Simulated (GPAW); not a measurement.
# BN (P6_3/mmc): one start, several treatments of the self-energy

Wanted: the gap of BN (P6_3/mmc) under several approximations, with cost.

Calculated with GPAW 26.7.0; PBE and many-body steps on it, plane waves.

The database entry behind the starting cell differs from later determinations by our own check (about 0.3 % short, minor phase), so it need not match the best structure at ambient conditions.

## Step 1: The structure

Symmetry: P6_3/mmc, No. 194, hexagonal system. Conventional cell: a = 2.498 Å, b = 2.498 Å, c = 6.636 Å, α = 90.00°, β = 90.00°, γ = 120.00°. Nearest to B lie 3 N at 1.44 Å. N has 3 B at 1.44 Å nearest. Farther neighbours and most contacts between anions are not listed.

Structure file:

```cif
data_structure
_symmetry_space_group_name_H-M 'P 1'
_symmetry_Int_Tables_number 1
_cell_length_a 2.4982
_cell_length_b 2.4982
_cell_length_c 6.6357
_cell_angle_alpha 90.000
_cell_angle_beta 90.000
_cell_angle_gamma 120.000
_cell_volume 35.87
loop_
_atom_site_label
_atom_site_type_symbol
_atom_site_fract_x
_atom_site_fract_y
_atom_site_fract_z
_atom_site_occupancy
B1 B 0.33333 0.66667 0.25000 1
B2 B 0.66667 0.33333 0.75000 1
N3 N 0.33333 0.66667 0.75000 1
N4 N 0.66667 0.33333 0.25000 1
```

The cell and positions come from the Crystallography Open Database and are kept as given unless a step says otherwise.

## Step 2: Empty states on the mesh, 6×6×4 mesh, 159 bands

This step: GPAW 26.7.0; DFT, PBE, plane waves, PAW.

The sums over transitions need many empty states on a uniform mesh; this step solves for them.

File run.py:

```python
import json
import numpy as np
from gpaw.mpi import world
from gpaw import GPAW

calc = GPAW('gs.gpw').fixed_density(kpts={'size': (6, 6, 4), 'gamma': True},
    parallel={'domain': 1, 'band': 1},
    txt='nscf.txt')
calc.diagonalize_full_hamiltonian(nbands=159)
calc.write('full.gpw', mode='all')
res = {}
kpts = calc.get_ibz_k_points()
res['kpts'] = kpts
res['eigenvalues'] = [calc.get_eigenvalues(kpt=k) for k in range(len(kpts))]
res['n_electrons'] = calc.get_number_of_electrons()

if world.rank == 0:
    with open('result.json', 'w') as f:
        json.dump(res, f, default=lambda x: x.tolist())
```

On the command line:

```sh
mpirun -n 4 gpaw python run.py
```

Numbers of over 12 decimals in the logs are rounded to 6 here.

The program printed:

```text
Diagonalizing LCAO Hamiltonian
Converting LCAO to pw mode
convergence criteria:
- Maximum integral of absolute [eigenst]ate change: 4e-08 eV^2 / valence electron
maximum number of iterations: 100

SCF iterations
|iter     |     time |      energy | eigst |  dens |
|iter:   1|  |             | +1.30 |       |
|iter:   2|  |             | -0.12 |       |
|iter:   3|  |             | -1.07 |       |
[...]
|iter:   8|  |             | -4.52 |       |
|iter:   9|  |             | -6.78 |       |
|iter:  10|  |             | -7.74c|       |
SCF steps: 10
  __  _  _
 | _ |_)|_||  |
 |__||  | ||/\| - 26.7.0

Input parameters:
  mode=PW(ecut=600.0),
  convergence={'density': 1e-06, 'bands': -3},
  gpts=array([15, 15, 40]),
  kpts=MonkhorstPack(size=(6, 6, 4), gamma=True),
  maxiter=100,
  nbands=16,
  occupations=Occupations(name='fermi-dirac', width=0.001, fixmagmom=False),
  parallel={'domain': 1, 'band': 1},
  xc=XC(name='PBE')
Matrix size: 1190x1190
# Writing to full.gpw (mode='all')
  [... matrices ...]

timing:  # [seconds]
  Total: 13.222  # ━━━━━━━━━━━━━━━━━━━━━━━━━━━━━━━━━━━━━━━━━━━━━━━━━━━━━━━━━━
```

It took 18 s on 4 MPI ranks of Arm Neoverse V1, shared host; peak memory 1.3 GiB; 70 s of CPU time.

This step gave:

- gap: 4.281 eV
- k of the valence top: 0.3333, 0.3333, 0.5
- k of the conduction bottom: 0.5, 0.5, 0
- least direct gap: 4.654 eV
- k points computed: 24
- lowest point of the top converged band, above the valence top: 135.9289 eV

On this mesh the gap is 4.281 eV.

## Step 3: G0W0, Godby-Needs plasmon pole

G0W0 replaces the xc potential by the self-energy, built once from these orbitals. Only a window of levels is corrected, while the sums run over the empty bands that the input names.

This step: G0W0 with a vertex from the rALDA kernel on PBE, plane waves, PAW.

File run.py:

```python
import json
import numpy as np
from gpaw.mpi import world
from gpaw.response.g0w0 import G0W0

gw = G0W0('full.gpw',
    filename='gw',
    kpts=[0, 16, 21],
    bands=(6, 10),
    ecut=150,
    nbands=149,
    integrate_gamma='WS',
    ppa=True,
    xc='rALDA',
    fxc_mode=None,
    fxc_modes=['GWP', 'GWS', 'GWG'],
    do_GW_too=True)
gw.calculate()
res = {mode: {k: v for k, v in r.items() if k != 'sigma_eskwn'}
       for mode, r in gw.all_results.items()}

if world.rank == 0:
    with open('result.json', 'w') as f:
        json.dump(res, f, default=lambda x: x.tolist())
```

On the command line:

```sh
mpirun -n 4 gpaw python run.py
```

The program printed:

```text
Using integrator: PointIntegrator
FrequencyGridDescriptor(from 0.000+0.000j to 0.000+27.211j eV, 2 points)
Nonperiodic BCs:  [False False False]
Using integrator: PointIntegrator
FrequencyGridDescriptor(from 0.000+0.000j to 0.000+27.211j eV, 2 points)
Nonperiodic BCs:  [False False False]
  ___  _ _ _
 |   || | | |
 | | || | | |
 |__ ||_____|
 |___|

BZ k-points: Symmetries present (total): 12

  [... matrices ...]
144 k-points: 6 x 6 x 4 Monkhorst-Pack grid + [1/12,1/12,1/8]
24 k-points in the irreducible part of the Brillouin zone
       k-points in crystal coordinates                weights
   0:     0.00000000    0.00000000    0.00000000          1/144
   1:     0.00000000    0.00000000    0.25000000          2/144
   2:     0.00000000    0.00000000    0.50000000          1/144
   3:     0.16666667    0.00000000   -0.25000000          6/144
   4:     0.16666667    0.00000000    0.00000000          6/144
   5:     0.16666667    0.00000000    0.25000000          6/144
   6:     0.16666667    0.00000000    0.50000000          6/144
   7:     0.33333333   -0.16666667    0.00000000          6/144
   8:     0.33333333   -0.16666667    0.25000000         12/144
   9:     0.33333333   -0.16666667    0.50000000          6/144
          ...
  23:     0.50000000    0.50000000    0.50000000          3/144

Distributing spins, k-points and bands (1 x 3 x 4) over 4 processes
Number of blocks: 1

Quasi particle states:
k-points (IBZ indices): [0, 16, 21]
Band range: (6, 10)
  [... matrices ...]
Computational parameters:
Plane wave cut-off: 150 eV
Number of bands: 149
Coulomb cutoff: None
Broadening: 0.1 eV

fxc modes: GW, GWG, GWP, GWS
Kernel: rALDA
Using Godby-Needs plasmon-pole approximation:
  Fitting energy: i*E0, E0 = 1.000 Hartree
Summing all q:

Calculating screened Coulomb potential
No Coulomb truncation
FrequencyGridDescriptor(from 0.000+0.000j to 0.000+27.211j eV, 2 points)
Removing empty qpoint cache files...

Calculating chi0 body with:
    Ground state adapter containing:
    Number of spins: 1
    Number of kpoints: 144
    Number of irreducible kpoints: 24
    Number of completely occupied states: 8
    Number of partially occupied states: 8
    Occupied states memory: 1.0986328125 M / cpu

    Linear response parametrization:
    q_c: [1.3877787807814457e-17, 1.3877787807814457e-17, 0.0]
    Number of frequency points: 2
    Planewave cutoff: 150.0
    Number of bands: 149
    Number of planewaves: 151
    Broadening (eta): 1e-06
    comm.size: 4
    kncomm.size: 4
    blockcomm.size: 1

    Memory estimate of potentially large arrays:
        chi0_wGG: 0.695831 M / cpu
Integrating chi0 body.

Symmetries of q_c:
    Direct symmetries (Uq -> q): 12
    Indirect symmetries (TUq -> q): 0
In total 12 allowed symmetries.

  [... matrices ...]
24 groups of equivalent kpoints. 83.333333% reduction.

Integral kind: response function
Integrating chi0 head and wings.

Symmetries of q_c:
    Direct symmetries (Uq -> q): 12
    Indirect symmetries (TUq -> q): 0
In total 12 allowed symmetries.

  [... matrices ...]
24 groups of equivalent kpoints. 83.333333% reduction.

Integral kind: response function wings
Calculating rALDA kernel at 150.0 eV cutoff
q point 0 complete
q point 1 complete
q point 2 complete
q point 3 complete
q point 4 complete
q point 5 complete
[...]
q point 9 complete
q point 10 complete
q point 11 complete
[... the further q-points ...]

Results:
f:      Occupation numbers
eps:     KS-eigenvalues [eV]
vxc:     KS vxc [eV]
exx:     Exact exchange [eV]
sigma:   Self-energies [eV]
dsigma:  Self-energy derivatives
Z:       Renormalization factors
qp:      QP-energies [eV]

k-point 0 (0): (0.000, 0.000, 0.000)                GWP
band       f     eps     vxc     exx   sigma  dsigma       Z      qp
                                                                  GWP
   6   1.000   2.803 -19.229 -23.640   3.158  -0.246   0.803   1.797
   7   1.000   2.803 -19.229 -23.640   3.158  -0.246   0.803   1.797
   8   0.000   9.341  -9.160  -4.971  -4.048  -0.182   0.846   9.460
   9   0.000  14.441 -14.371  -7.785  -5.340  -0.256   0.796  15.433
                                                                  GWS
   6   1.000   2.803 -19.229 -23.640   3.237  -0.216   0.822   1.837
   7   1.000   2.803 -19.229 -23.640   3.237  -0.216   0.822   1.837
[...]
GWG
[...]
GW
[...]
k-point 1 (16): (0.333, 0.333, 0.500)                GWP
band       f     eps     vxc     exx   sigma  dsigma       Z      qp
                                                                  GWP
[...]
GWS
[...]
GWG
[...]
GW
[...]
k-point 2 (21): (0.500, 0.500, 0.000)                GWP
band       f     eps     vxc     exx   sigma  dsigma       Z      qp
                                                                  GWP
[...]
GWS
[...]
GWG
[...]
GW
[...]
7   1.000   3.645 -16.958 -20.567   2.443  -0.244   0.804   2.708
   8   0.000   8.363 -10.798  -5.817  -4.132  -0.191   0.840   9.077
   9   0.000   9.741 -13.171  -7.602  -4.323  -0.212   0.825  10.770
```

Run time: 7.6 min. Hardware: 4 MPI ranks; peak memory 3 GiB; 30 min of CPU time.

Numbers from this step:

```
gap with the vertex in the polarisability    : 5.658 eV
gap with the vertex in the self-energy       : 6.214 eV
gap with the vertex in both                  : 6.033 eV
G0W0 gap on the points computed              : 5.873 eV
least direct G0W0 gap on the computed points : 6.369 eV
Z at the valence top                         : 0.8059
Z at the conduction bottom                   : 0.8398
starting gap on the mesh                     : 4.281 eV
k of the valence top                         : 0.3333, 0.3333, 0.5
k of the conduction bottom                   : 0.5, 0.5, 0
```

The gap on the mesh goes from 4.28 eV to 5.87 eV, a correction of +1.59 eV.

## Step 4: G0W0 with rALDA vertex

Changes to run.py since step 3:

```diff
@@ -9,4 +9,4 @@
     bands=(6, 10),
-    ecut=150,
-    nbands=149,
+    ecut=90,
+    nbands=69,
     integrate_gamma='WS',
@@ -14,5 +14,3 @@
     xc='rALDA',
-    fxc_mode=None,
-    fxc_modes=['GWP', 'GWS', 'GWG'],
-    do_GW_too=True)
+    fxc_mode='GWG')
 gw.calculate()
```

On the command line:

```sh
mpirun -n 4 gpaw python run.py
```

The program printed:

```text
Using integrator: PointIntegrator
FrequencyGridDescriptor(from 0.000+0.000j to 0.000+27.211j eV, 2 points)
Nonperiodic BCs:  [False False False]
Using integrator: PointIntegrator
FrequencyGridDescriptor(from 0.000+0.000j to 0.000+27.211j eV, 2 points)
Nonperiodic BCs:  [False False False]
  ___  _ _ _
 |   || | | |
 | | || | | |
 |__ ||_____|
 |___|

BZ k-points: Symmetries present (total): 12

  [... matrices ...]
144 k-points: 6 x 6 x 4 Monkhorst-Pack grid + [1/12,1/12,1/8]
24 k-points in the irreducible part of the Brillouin zone
       k-points in crystal coordinates                weights
   0:     0.00000000    0.00000000    0.00000000          1/144
   1:     0.00000000    0.00000000    0.25000000          2/144
   2:     0.00000000    0.00000000    0.50000000          1/144
[...]
9:     0.33333333   -0.16666667    0.50000000          6/144
          ...
  23:     0.50000000    0.50000000    0.50000000          3/144

Distributing spins, k-points and bands (1 x 3 x 4) over 4 processes
Number of blocks: 1

Quasi particle states:
k-points (IBZ indices): [0, 16, 21]
Band range: (6, 10)
  [... matrices ...]
Computational parameters:
Plane wave cut-off: 90 eV
Number of bands: 69
Coulomb cutoff: None
Broadening: 0.1 eV

fxc modes: GWG
Kernel: rALDA
Using Godby-Needs plasmon-pole approximation:
  Fitting energy: i*E0, E0 = 1.000 Hartree
Summing all q:

Calculating screened Coulomb potential
No Coulomb truncation
FrequencyGridDescriptor(from 0.000+0.000j to 0.000+27.211j eV, 2 points)
Removing empty qpoint cache files...

Calculating chi0 body with:
    Ground state adapter containing:
    Number of spins: 1
    Number of kpoints: 144
    Number of irreducible kpoints: 24
    Number of completely occupied states: 8
[...]
Number of planewaves: 65
    Broadening (eta): 1e-06
    comm.size: 4
    kncomm.size: 4
    blockcomm.size: 1

    Memory estimate of potentially large arrays:
        chi0_wGG: 0.128937 M / cpu
Integrating chi0 body.

Symmetries of q_c:
    Direct symmetries (Uq -> q): 12
    Indirect symmetries (TUq -> q): 0
In total 12 allowed symmetries.

  [... matrices ...]
24 groups of equivalent kpoints. 83.333333% reduction.

Integral kind: response function
Integrating chi0 head and wings.

Symmetries of q_c:
    Direct symmetries (Uq -> q): 12
    Indirect symmetries (TUq -> q): 0
In total 12 allowed symmetries.

  [... matrices ...]
24 groups of equivalent kpoints. 83.333333% reduction.

Integral kind: response function wings
Calculating rALDA kernel at 90.0 eV cutoff
q point 0 complete
q point 1 complete
q point 2 complete
[...]
q point 10 complete
q point 11 complete
[... the further q-points ...]

Results:
f:      Occupation numbers
eps:     KS-eigenvalues [eV]
vxc:     KS vxc [eV]
exx:     Exact exchange [eV]
sigma:   Self-energies [eV]
dsigma:  Self-energy derivatives
Z:       Renormalization factors
qp:      QP-energies [eV]

k-point 0 (0): (0.000, 0.000, 0.000)                GWG
band       f     eps     vxc     exx   sigma  dsigma       Z      qp
                                                                  GWG
   6   1.000   2.803 -19.229 -23.640   3.675  -0.224   0.817   2.201
   7   1.000   2.803 -19.229 -23.640   3.675  -0.224   0.817   2.201
   8   0.000   9.341  -9.160  -4.971  -3.364  -0.154   0.867  10.056
[...]
k-point 1 (16): (0.333, 0.333, 0.500)                GWG
band       f     eps     vxc     exx   sigma  dsigma       Z      qp
                                                                  GWG
[...]
k-point 2 (21): (0.500, 0.500, 0.000)                GWG
band       f     eps     vxc     exx   sigma  dsigma       Z      qp
                                                                  GWG
[...]
8   0.000   8.363 -10.798  -5.817  -3.555  -0.177   0.850   9.575
   9   0.000   9.741 -13.171  -7.602  -3.725  -0.198   0.835  11.281
```

Elapsed: 95 s, on 4 MPI ranks; peak memory 1.6 GiB; 6.3 min of CPU time.

This step gave:

- quasiparticle gap on the points computed: 5.909 eV
- least direct quasiparticle gap on the computed points: 6.407 eV
- Z at the valence top: 0.8140
- Z at the conduction bottom: 0.8499
- starting gap on the mesh: 4.281 eV
- k of the valence top: 0.3333, 0.3333, 0.5
- k of the conduction bottom: 0.5, 0.5, 0

Against G0W0 in GPAW (6×6×4 mesh, 149 bands, screening to 150 eV, Godby-Needs plasmon pole), the gap moves by +0.036 eV.

## Step 5: The runs together

Times are wall times on 4 MPI ranks of Arm Neoverse V1, shared host, good to a factor of about two.

| run | mesh | bands | screening cutoff (eV) | DFT gap (eV) | gap on the mesh (eV) | direct (eV) | time |
| --- | --- | --- | --- | --- | --- | --- | --- |
| G0W0, Godby-Needs plasmon pole | 6×6×4 | 149 | 150 | 4.281 | 5.873 | 6.369 | 7.6 min |
| G0W0 with rALDA vertex | 6×6×4 | 69 | 90 | 4.281 | 5.909 | 6.407 | 95 s |

## Step 6: Outcome

| Property | Result |
| --- | --- |
| G0W0, Godby-Needs plasmon pole | 5.873 eV |
| G0W0 with rALDA vertex | 5.909 eV |
| known limits | not at the basis limit; coarse k mesh |

G0W0 with rALDA vertex: +0.036 eV against G0W0, Godby-Needs plasmon pole, at other bands or cutoff, so not like for like. With the rALDA kernel as a vertex the gap is 5.66 eV (in the polarisability), 6.21 eV (in the self-energy) and 6.03 eV (in both), against 5.87 eV without. Bands and cutoff are finite, so the gap is not at the basis limit. The miss can reach some tenths of an eV and take either sign; the mesh is an error of its own. These stock PAW sets were not made for GW. In the G0W0 runs levels were corrected at 3 k points alone, so a gap called «on the mesh» is the least over those, and an edge elsewhere would be missed. The 6×6×4 mesh is coarse for this cell, which bears on the long-range parts of exchange and screening.

[Paths, hosts, dates, memory and timing lines, banners, echoed tables and standing remarks are left out of the program output.]

[Logs are printed without paths, hosts, clocks, repeated set-up lines and the standing remarks that a program may print on its own settings, such as how far it seeks lower states.]

[Runs of the session that timed out or met a known fault of the program may be left out.]

[Hosts, paths, dates, database ids (printed as entryN), source tags and the programs' standing remarks are cut or masked in the printed files.]
